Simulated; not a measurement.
# The substitutional impurity Sr_Si in Si3N4 (P6_3/m) at charge −2

Wanted: the geometry of Sr_Si at charge −2 in Si3N4 (P6_3/m), and the states that it brings. We take a cell of 126 host atoms with 1 Si taken out and 1 Sr put in.

Program: an electronic-structure code. Level of theory: plane-wave PAW DFT, PBEsol; relaxation and single points of a defect supercell at fixed charge in a uniform background. Results are calculated unless marked as measured.

## 1. Starting point

The cell holds 126 atoms: 53 Si, 72 N and 1 Sr. Its edges and angles: a = 13.206 Å, b = 13.206 Å, c = 8.731 Å, α = 90.0°, β = 90.0°, γ = 120.0°. It derives from Si3N4 (space group P6_3/m). Nearest the centre at fractional (0.353, 0.473, 0.583): Sr44 at 0.00 Å, N62 at 1.73 Å, N113 at 1.74 Å, N71 at 1.74 Å, N67 at 1.74 Å, Si86 at 2.91 Å, Si2 at 2.91 Å, Si56 at 3.00 Å. The cell carries charge −2.

Known beforehand: the electronic dielectric constant, (4.29, 4.29, 4.37), and the static one, (8.29, 8.29, 8.25), from a response run on this crystal (DFPT, PBEsol) at that run's own cell.

The cell's shortest repeat is 8.7 Å.

## 2. Relaxation, PBEsol

Random displacements of about 0.05 Å break the site symmetry at the start, so that the relaxation can reach a distorted minimum if there is one. Forces are taken at one point at (¼, ¼, ¼). The cell holds 2 electrons more than the neutral one, with a uniform background that keeps it neutral on the whole.

File qm2.relax/input.yaml:

```yaml
crystal:
  lattice:
    - [11.43668588, 6.60297367, 0.0]
    - [-11.43668588, 6.60297367, 0.0]
    - [0.0, 0.0, 8.73076733]
  atoms:
    - { symbol: Si, position: [0.01950046, 0.80655545, 0.25] }
    - { symbol: Si, position: [0.3528338, 0.47322211, 0.25] }
    - { symbol: Si, position: [0.68616713, 0.13988878, 0.25] }
    - { symbol: Si, position: [0.21294502, 0.01950046, 0.08333333] }
    - { symbol: Si, position: [0.54627835, 0.68616713, 0.08333333] }
    - { symbol: Si, position: [0.87961168, 0.3528338, 0.08333333] }
    - { symbol: Si, position: [0.13988878, 0.45372165, 0.08333333] }
    - { symbol: Si, position: [0.47322211, 0.12038832, 0.08333333] }
    - { symbol: Si, position: [0.80655545, 0.78705498, 0.08333333] }
    - { symbol: Si, position: [0.19344455, 0.21294502, 0.25] }
    - { symbol: Si, position: [0.52677789, 0.87961168, 0.25] }
    - { symbol: Si, position: [0.86011122, 0.54627835, 0.25] }
    - { symbol: Si, position: [0.12038832, 0.6471662, 0.25] }
    - { symbol: Si, position: [0.45372165, 0.31383287, 0.25] }
    - { symbol: Si, position: [0.78705498, 0.98049954, 0.25] }
    - { symbol: Si, position: [0.31383287, 0.86011122, 0.08333333] }
    - { symbol: Si, position: [0.6471662, 0.52677789, 0.08333333] }
    - { symbol: Si, position: [0.98049954, 0.19344455, 0.08333333] }
    - { symbol: "N", position: [0.0, 0.66666667, 0.25] }
    - { symbol: "N", position: [0.33333333, 0.33333333, 0.25] }
    - { symbol: "N", position: [0.66666667, 0.0, 0.25] }
    - { symbol: "N", position: [0.0, 0.33333333, 0.08333333] }
    - { symbol: "N", position: [0.33333333, 0.0, 0.08333333] }
    - { symbol: "N", position: [0.66666667, 0.66666667, 0.08333333] }
    - { symbol: "N", position: [0.21345843, 0.45653274, 0.25] }
    - { symbol: "N", position: [0.54679176, 0.12319941, 0.25] }
    - { symbol: "N", position: [0.8801251, 0.78986608, 0.25] }
    - { symbol: "N", position: [0.09025902, 0.8801251, 0.08333333] }
    - { symbol: "N", position: [0.42359235, 0.54679176, 0.08333333] }
    - { symbol: "N", position: [0.75692569, 0.21345843, 0.08333333] }
    - { symbol: "N", position: [0.12319941, 0.57640765, 0.08333333] }
    - { symbol: "N", position: [0.45653274, 0.24307431, 0.08333333] }
    - { symbol: "N", position: [0.78986608, 0.90974098, 0.08333333] }
    - { symbol: "N", position: [0.21013392, 0.09025902, 0.25] }
    - { symbol: "N", position: [0.54346726, 0.75692569, 0.25] }
    - { symbol: "N", position: [0.87680059, 0.42359235, 0.25] }
    - { symbol: "N", position: [0.1198749, 0.21013392, 0.08333333] }
    - { symbol: "N", position: [0.45320824, 0.87680059, 0.08333333] }
    - { symbol: "N", position: [0.78654157, 0.54346726, 0.08333333] }
    - { symbol: "N", position: [0.24307431, 0.78654157, 0.25] }
    - { symbol: "N", position: [0.57640765, 0.45320824, 0.25] }
    - { symbol: "N", position: [0.90974098, 0.1198749, 0.25] }
    - { symbol: Si, position: [0.01950046, 0.80655545, 0.58333333] }
    - { symbol: Sr, position: [0.3528338, 0.47322211, 0.58333333] }
    - { symbol: Si, position: [0.68616713, 0.13988878, 0.58333333] }
    - { symbol: Si, position: [0.21294502, 0.01950046, 0.41666667] }
    - { symbol: Si, position: [0.54627835, 0.68616713, 0.41666667] }
    - { symbol: Si, position: [0.87961168, 0.3528338, 0.41666667] }
    - { symbol: Si, position: [0.13988878, 0.45372165, 0.41666667] }
    - { symbol: Si, position: [0.47322211, 0.12038832, 0.41666667] }
    - { symbol: Si, position: [0.80655545, 0.78705498, 0.41666667] }
    - { symbol: Si, position: [0.19344455, 0.21294502, 0.58333333] }
    - { symbol: Si, position: [0.52677789, 0.87961168, 0.58333333] }
    - { symbol: Si, position: [0.86011122, 0.54627835, 0.58333333] }
    - { symbol: Si, position: [0.12038832, 0.6471662, 0.58333333] }
    - { symbol: Si, position: [0.45372165, 0.31383287, 0.58333333] }
    - { symbol: Si, position: [0.78705498, 0.98049954, 0.58333333] }
    - { symbol: Si, position: [0.31383287, 0.86011122, 0.41666667] }
    - { symbol: Si, position: [0.6471662, 0.52677789, 0.41666667] }
    - { symbol: Si, position: [0.98049954, 0.19344455, 0.41666667] }
    - { symbol: "N", position: [0.0, 0.66666667, 0.58333333] }
    - { symbol: "N", position: [0.33333333, 0.33333333, 0.58333333] }
    - { symbol: "N", position: [0.66666667, 0.0, 0.58333333] }
    - { symbol: "N", position: [0.0, 0.33333333, 0.41666667] }
    - { symbol: "N", position: [0.33333333, 0.0, 0.41666667] }
    - { symbol: "N", position: [0.66666667, 0.66666667, 0.41666667] }
    - { symbol: "N", position: [0.21345843, 0.45653274, 0.58333333] }
    - { symbol: "N", position: [0.54679176, 0.12319941, 0.58333333] }
    - { symbol: "N", position: [0.8801251, 0.78986608, 0.58333333] }
    - { symbol: "N", position: [0.09025902, 0.8801251, 0.41666667] }
    - { symbol: "N", position: [0.42359235, 0.54679176, 0.41666667] }
    - { symbol: "N", position: [0.75692569, 0.21345843, 0.41666667] }
    - { symbol: "N", position: [0.12319941, 0.57640765, 0.41666667] }
    - { symbol: "N", position: [0.45653274, 0.24307431, 0.41666667] }
    - { symbol: "N", position: [0.78986608, 0.90974098, 0.41666667] }
    - { symbol: "N", position: [0.21013392, 0.09025902, 0.58333333] }
    - { symbol: "N", position: [0.54346726, 0.75692569, 0.58333333] }
    - { symbol: "N", position: [0.87680059, 0.42359235, 0.58333333] }
    - { symbol: "N", position: [0.1198749, 0.21013392, 0.41666667] }
    - { symbol: "N", position: [0.45320824, 0.87680059, 0.41666667] }
    - { symbol: "N", position: [0.78654157, 0.54346726, 0.41666667] }
    - { symbol: "N", position: [0.24307431, 0.78654157, 0.58333333] }
    - { symbol: "N", position: [0.57640765, 0.45320824, 0.58333333] }
    - { symbol: "N", position: [0.90974098, 0.1198749, 0.58333333] }
    - { symbol: Si, position: [0.01950046, 0.80655545, 0.91666667] }
    - { symbol: Si, position: [0.3528338, 0.47322211, 0.91666667] }
    - { symbol: Si, position: [0.68616713, 0.13988878, 0.91666667] }
    - { symbol: Si, position: [0.21294502, 0.01950046, 0.75] }
    - { symbol: Si, position: [0.54627835, 0.68616713, 0.75] }
    - { symbol: Si, position: [0.87961168, 0.3528338, 0.75] }
    - { symbol: Si, position: [0.13988878, 0.45372165, 0.75] }
    - { symbol: Si, position: [0.47322211, 0.12038832, 0.75] }
    - { symbol: Si, position: [0.80655545, 0.78705498, 0.75] }
    - { symbol: Si, position: [0.19344455, 0.21294502, 0.91666667] }
    - { symbol: Si, position: [0.52677789, 0.87961168, 0.91666667] }
    - { symbol: Si, position: [0.86011122, 0.54627835, 0.91666667] }
    - { symbol: Si, position: [0.12038832, 0.6471662, 0.91666667] }
    - { symbol: Si, position: [0.45372165, 0.31383287, 0.91666667] }
    - { symbol: Si, position: [0.78705498, 0.98049954, 0.91666667] }
    - { symbol: Si, position: [0.31383287, 0.86011122, 0.75] }
    - { symbol: Si, position: [0.6471662, 0.52677789, 0.75] }
    - { symbol: Si, position: [0.98049954, 0.19344455, 0.75] }
    - { symbol: "N", position: [0.0, 0.66666667, 0.91666667] }
    - { symbol: "N", position: [0.33333333, 0.33333333, 0.91666667] }
    - { symbol: "N", position: [0.66666667, 0.0, 0.91666667] }
    - { symbol: "N", position: [0.0, 0.33333333, 0.75] }
    - { symbol: "N", position: [0.33333333, 0.0, 0.75] }
    - { symbol: "N", position: [0.66666667, 0.66666667, 0.75] }
    - { symbol: "N", position: [0.21345843, 0.45653274, 0.91666667] }
    - { symbol: "N", position: [0.54679176, 0.12319941, 0.91666667] }
    - { symbol: "N", position: [0.8801251, 0.78986608, 0.91666667] }
    - { symbol: "N", position: [0.09025902, 0.8801251, 0.75] }
    - { symbol: "N", position: [0.42359235, 0.54679176, 0.75] }
    - { symbol: "N", position: [0.75692569, 0.21345843, 0.75] }
    - { symbol: "N", position: [0.12319941, 0.57640765, 0.75] }
    - { symbol: "N", position: [0.45653274, 0.24307431, 0.75] }
    - { symbol: "N", position: [0.78986608, 0.90974098, 0.75] }
    - { symbol: "N", position: [0.21013392, 0.09025902, 0.91666667] }
    - { symbol: "N", position: [0.54346726, 0.75692569, 0.91666667] }
    - { symbol: "N", position: [0.87680059, 0.42359235, 0.91666667] }
    - { symbol: "N", position: [0.1198749, 0.21013392, 0.75] }
    - { symbol: "N", position: [0.45320824, 0.87680059, 0.75] }
    - { symbol: "N", position: [0.78654157, 0.54346726, 0.75] }
    - { symbol: "N", position: [0.24307431, 0.78654157, 0.91666667] }
    - { symbol: "N", position: [0.57640765, 0.45320824, 0.91666667] }
    - { symbol: "N", position: [0.90974098, 0.1198749, 0.91666667] }
  host:
    repeats: [1, 1, 3]
    atoms:
      - { symbol: Si, position: [0.01950046, 0.80655545, 0.75] }
      - { symbol: Si, position: [0.3528338, 0.47322211, 0.75] }
      # ... 40 more atoms of the perfect host
total_charge: -2
basis:
  ecutwfc: 420
  xc_grid: 2
hamiltonian:
  xc: pbesol
  pseudopotentials: { kind: paw, paw: { folder: soft_1 }, xc_functional: pbe }
kpoints:
  mp_grid: { grid: [1, 1, 1], shift: [0.25, 0.25, 0.25] }
scf:
  occupations: { method: fixed }
  max_iter: 100
output:
  forces: true
  charged_corrections:
    epsilon: [4.29, 4.29, 4.37]
    static_epsilon: [8.29, 8.29, 8.25]
    defect_position: [0.352834, 0.473222, 0.583333]
relax:
  f_tol: 0.02
  max_steps: 80
  random_displacement: { amplitude: 0.05, seed: 3147 }
checkpoint:
  write: "../qm2.relax.run"
  compress: false
  write_wavefunctions: true
  write_every: 100000
```

On the command line:

```
$ dft run input.yaml --threads 4 --pin off --max-ram 15073MiB --backend cpu --events-out ev --progress --plain --runs-dir out
```

Numbers of over 12 decimals in the logs are rounded to 6 here.

Log:

```text
[... repeated set-up lines and file paths are left out, and long positions are rounded to six places ...]
Engine: dft, aarch64-unknown-linux-gnu
Pseudopotentials: kind: paw
Pseudopotential: Si, paw, valence charge 4, recommended cutoff 420 eV (normal), soft_1/Si.paw
Pseudopotential: N, paw, valence charge 5, recommended cutoff 420 eV (normal), soft_1/N.paw
Pseudopotential: Sr, paw, valence charge 10, recommended cutoff 420 eV (normal), soft_1/Sr.paw
Functional definition: PBEsol
  exchange = pbesol_x
  correlation = pbesol_c
Crystal: 126 atoms, lattice volume = 1318.628 Å³
Basis set: ecut = 420 eV, 25805 PW (Γ), exchange–correlation on 180×180×120 points (8 copies of the dense FFT grid, shifted against one another)
Bands: 418, of which v1, the nominal top of the filled ones, is band 292 counted from 1 (291 counted from 0)
Symmetry: 1 space group operations
k-points: 1
Non-local potential: Si, projectors of the file, l = 0: 2, l = 1: 2, l = 2: 1
Non-local potential: N, projectors of the file, l = 0: 2, l = 1: 2, l = 2: 1
Non-local potential: Sr, projectors of the file, l = 0: 3, l = 1: 2, l = 2: 2
PAW form: soft (Blöchl's): semilocal exchange-correlation on the pseudo side does not see the compensation charge
PAW frozen core: Si, regenerated for the run's functional, and the local potential with it (the file was generated under x = pbe(κ = 0.804, μ = 0.219515), c = pbe(β = 0.066725))
PAW frozen core: N, regenerated for the run's functional, and the local potential with it (the file was generated under x = pbe(κ = 0.804, μ = 0.219515), c = pbe(β = 0.066725))
PAW frozen core: Sr, regenerated for the run's functional, and the local potential with it (the file was generated under x = pbe(κ = 0.804, μ = 0.219515), c = pbe(β = 0.066725))
PAW one-centre angular grid: Si, 110 points (default); XC on 64 Gauss nodes
PAW one-centre angular grid: N, 110 points (default); XC on 64 Gauss nodes
PAW one-centre angular grid: Sr, 110 points (default); XC on 64 Gauss nodes
Initial density: superposition of atomic densities (chi_scale 0.1, normalization cell, long waves kept (reshape's long-wave potential 0.38 eV rms))
Initial wavefunctions: pseudopotential atomic-orbital guess
Functional: x = pbesol(κ = 0.804, μ = 0.123457), c = pbesol(β = 0.046)
SCF iter   1: F=—  HF=-63902.254804 eV  |F-HF|=—  |Δ(HF+E_count)|=         —  Δρ=1.48e-1  dr2=3.59e2  ethr=3.10e-3  ⟨swp⟩=8.0  Hψ=1594  notcnv=0  defer=124
preconditioner: auto → Resta (q_TF=auto, 2.382 Å⁻¹)  ε∞=3.6  [insulator: Δε(μ)=4.277 eV  Ē_g=15.365 eV  n_scr=282 (ndim 8)  ℏωp=24.6 eV  f_vac=0.010  ε∞_Penn≈3.6]
SCF iter   2: F=—  HF=-63796.451676 eV  |F-HF|=—  |Δ(HF+E_count)|=    1.06e2  Δρ=4.96e-2  dr2=2.64e1  ethr=3.10e-3  ⟨swp⟩=8.0  Hψ=973  notcnv=0  defer=122
SCF iter   3: F=—  HF=-63790.681926 eV  |F-HF|=—  |Δ(HF+E_count)|=    5.77e0  Δρ=2.34e-2  dr2=4.46e0  ethr=3.10e-3  ⟨swp⟩=3.0  Hψ=658  notcnv=0  defer=122
SCF iter   4: F=—  HF=-63789.862081 eV  |F-HF|=—  |Δ(HF+E_count)|=   8.20e-1  Δρ=3.90e-3  dr2=2.86e-1  ethr=7.63e-4  ⟨swp⟩=3.0  Hψ=651  notcnv=0  defer=124
SCF iter   5: F=—  HF=-63789.871220 eV  |F-HF|=—  |Δ(HF+E_count)|=   9.14e-3  Δρ=2.02e-3  dr2=7.40e-2  ethr=4.90e-5  ⟨swp⟩=4.0  Hψ=589  notcnv=0  defer=124
SCF iter   6: F=—  HF=-63789.872390 eV  |F-HF|=—  |Δ(HF+E_count)|=   1.17e-3  Δρ=7.20e-4  dr2=9.35e-3  ethr=1.27e-5  ⟨swp⟩=3.0  Hψ=709  notcnv=0  defer=124
SCF iter   7: F=—  HF=-63789.878197 eV  |F-HF|=—  |Δ(HF+E_count)|=   5.81e-3  Δρ=3.90e-4  dr2=2.64e-3  ethr=1.60e-6  ⟨swp⟩=3.0  Hψ=583  notcnv=0  defer=124
SCF iter   8: F=—  HF=-63789.879331 eV  |F-HF|=—  |Δ(HF+E_count)|=   1.13e-3  Δρ=1.04e-4  dr2=2.72e-4  ethr=4.51e-7  ⟨swp⟩=2.0  Hψ=527  notcnv=0  defer=124
SCF iter   9: F=—  HF=-63789.879795 eV  |F-HF|=—  |Δ(HF+E_count)|=   4.64e-4  Δρ=5.60e-5  dr2=5.20e-5  ethr=4.66e-8  ⟨swp⟩=3.0  Hψ=585  notcnv=0  defer=124
[...]
relax step  10: F+E_penalty+E_count = -63809.88564193 eV  Δ(F+E_penalty+E_count) = -2.541e-3 eV  max|allowed force component| = 6.556e-2 eV/Å  Δτ_max = 0.0807 Å  (7 SCF iters, dr2 threshold 2.75e-6 eV, accepted)
relax step  12: F+E_penalty+E_count = -63809.88709492 eV  Δ(F+E_penalty+E_count) = -4.363e-4 eV  max|allowed force component| = 5.612e-2 eV/Å  Δτ_max = 0.0206 Å  (7 SCF iters, accepted)
relax step  14: F+E_penalty+E_count = -63809.88732190 eV  Δ(F+E_penalty+E_count) = -1.948e-8 eV  max|allowed force component| = 3.602e-3 eV/Å  Δτ_max = 0.0000 Å  (3 SCF iters, accepted)
NSCF: frozen V_eff on 1 k-points
[...]
SCF converged after 3 iterations
Free energy (F): -63809.887322 eV
Harris-Foulkes:  -63809.887322 eV  (|F-HF|=3.26e-9)
Internal energy: -63809.887322 eV  (E = F + TS)
E sigma→0 (E₀):  -63809.887322 eV
Fermi energy:    8.661083 eV
--- Per-component energies (eV) ---
  E_band       = 496.259915
  E_kinetic    = 12216.763533
  E_local      = -18809.366860  (includes V_loc(G=0)·N_el)
  E_nonlocal   = 3901.540266
  E_hartree    = 6558.040835
  E_xc         = -7525.928148
  E_vxc        = -8283.154421  (∫ρ·V_xc dr)
  E_paw        = -37943.312588  (= ΣΔE_a)
  E_vpaw       = -1645.669406  (= ΣTr[D̂ρ^β])
  E_aug_tail   = 0.065019  (compensation charges beyond the density's cutoff)
  E_ewald      = -22211.519560
  E_core_change = 3.830180  (= ΣΔE_core)
  E_smearing   = -0.000000  (= −TS)
  E_closure    = 0.000000  (closes the sum)
  E_deformation_potential = -32.993347  (in the stress; not in F)
  Σ components = -63809.887322   (vs F -63809.887322, Δ=0.00e0)
--- Forces (eV/Å), atoms counted from 1 ---
  atom   1  Si    -0.00009938    -0.00039852     0.00079848
  atom   2  Si     0.00083040     0.00279481     0.00240873
  [... 41 atoms left out ...]
  atom  44  Sr     0.00191077     0.00248468     0.00068132
  [... 2 atoms left out ...]
  atom  47  Si     0.00132130    -0.00142762     0.00140551
  [... 4 atoms left out ...]
  atom  52  Si     0.00297896    -0.00010340     0.00015421
  [... 3 atoms left out ...]
  atom  56  Si    -0.00072529     0.00330915     0.00026900
  [... 5 atoms left out ...]
  atom  62  N     -0.00360278    -0.00324480     0.00047112
  [... 4 atoms left out ...]
  atom  67  N     -0.00196992    -0.00329080    -0.00007890
  [... 3 atoms left out ...]
  atom  71  N     -0.00202086    -0.00286194    -0.00112250
  [... 14 atoms left out ...]
  atom  86  Si     0.00048237     0.00220606    -0.00349150
  [... 26 atoms left out ...]
  atom 113  N     -0.00162776    -0.00276258     0.00061337
  [... 13 atoms left out ...]
  max |Σ_I F_I| component: 4.57e-5 eV/Å
--- Charged-cell corrections in eV (Makov–Payne, q = -2.000 e, ε = [8.290, 8.290, 8.250]) ---
  F (periodic)     = -63809.887322  (uncorrected; the corrections below are reported, never added to it)
  E_corr1          = +0.873158  (monopole, q²α_M/2ε̄L, of the cell on which ε is isotropic)
  F Makov-Payne    = -63809.014164  (F + E_corr1; no measured alignment; for a localised charge, not one spread in a band: unchecked)
  no potential alignment in this run, which stands beside a crystal: run the host's input off dft write-host-input, and read the two finished runs by dft place-levels (neither reads a slab, a wire or a sheet, whose cell leaves a vacuum)
--- Band table (eV) ---
  k-point 0: bands = ["-22.7608", "-9.8574", "-9.7324", "-9.4979", [... 410 left out ...] "17.2475", "17.2787", "17.3045", "17.3240"]
--- Relaxed structure (14 steps of the walk, 13 accepted, 0 SCFs on fresh bases) ---
  F+E_penalty+E_count = -63809.88732190 eV   max|allowed force component| = 3.602e-3 eV/Å
  atoms:
    - { symbol: Si, position: [0.018422, 0.804049, 0.247035] }
    - { symbol: Si, position: [0.355811, 0.480544, 0.247502] }
    [... 41 atoms left out ...]
    - { symbol: Sr, position: [0.356726, 0.455512, 0.583457] }
    [... 2 atoms left out ...]
    - { symbol: Si, position: [0.555291, 0.695243, 0.410568] }
    [... 4 atoms left out ...]
    - { symbol: Si, position: [0.183408, 0.191200, 0.583496] }
    [... 3 atoms left out ...]
    - { symbol: Si, position: [0.460622, 0.302754, 0.583484] }
    [... 5 atoms left out ...]
    - { symbol: N, position: [0.325067, 0.272367, 0.583488] }
    [... 4 atoms left out ...]
    - { symbol: N, position: [0.190448, 0.458997, 0.583492] }
    [... 3 atoms left out ...]
    - { symbol: N, position: [0.446823, 0.563240, 0.380533] }
    [... 14 atoms left out ...]
    - { symbol: Si, position: [0.355790, 0.480546, 0.919470] }
    [... 26 atoms left out ...]
    - { symbol: N, position: [0.446709, 0.563286, 0.786407] }
    [... 13 atoms left out ...]
```

Elapsed: 8 min, on 4 threads of Arm Neoverse V1, shared host; peak memory 3.1 GiB.

Step by step:

```tsv
step	energy less that of the first step (eV)	largest force component (eV/Å)
1	0.0000	17.3736
2	-12.9893	9.4709
3	-18.8535	1.6288
4	-19.7876	1.0488
5	-19.2464	2.0732
6	-19.9865	0.1751
7	-19.9893	0.1683
8	-19.9977	0.1068
9	-20.0033	0.0827
10	-20.0058	0.0656
11	-20.0068	0.0278
12	-20.0073	0.0561
13	-20.0075	0.0036
14	-20.0075	0.0036
```

Relaxation step 5 was tried and not accepted.

The atoms that moved most (Å, from the sites as typed, ahead of the random displacement, the mean shift of all atoms taken out):

```tsv
atom	dx	dy	dz	length
N62	0.602	-0.463	0.000	0.759
N76	-0.028	-0.476	0.000	0.477
N71	0.077	0.257	-0.317	0.415
N113	0.075	0.256	0.317	0.414
N67	-0.292	-0.141	0.000	0.324
Sr44	0.246	-0.097	0.000	0.265
Si52	0.133	-0.215	0.000	0.253
N116	0.174	0.158	0.063	0.244
```

The largest force component ends at 0.0036 eV/Å, within the tolerance of 0.02 eV/Å. The energy fell by 20.01 eV, counted from the randomly displaced start.

Neighbours of Sr44 at the end:

```tsv
atom	distance (Å)
N71	2.210
N113	2.210
N67	2.219
N62	2.239
N83	2.845
Si2	2.952
Si86	2.953
Si56	2.953
```

[end of part 1 of 2]

[Logs are printed without paths, hosts, clocks, repeated set-up lines and the standing remarks that a program may print on its own settings, such as how far it seeks lower states.]

[Hosts, paths, dates, database ids (printed as entryN), source tags and the programs' standing remarks are cut or masked in the printed files.]

[A defect's name tells the site on which it was built; relaxed atoms can leave that site.]

[For some hosts the program warned that the k-mesh of the response run may be too coarse for force constants and the static dielectric constant; such warnings are not shown here.]
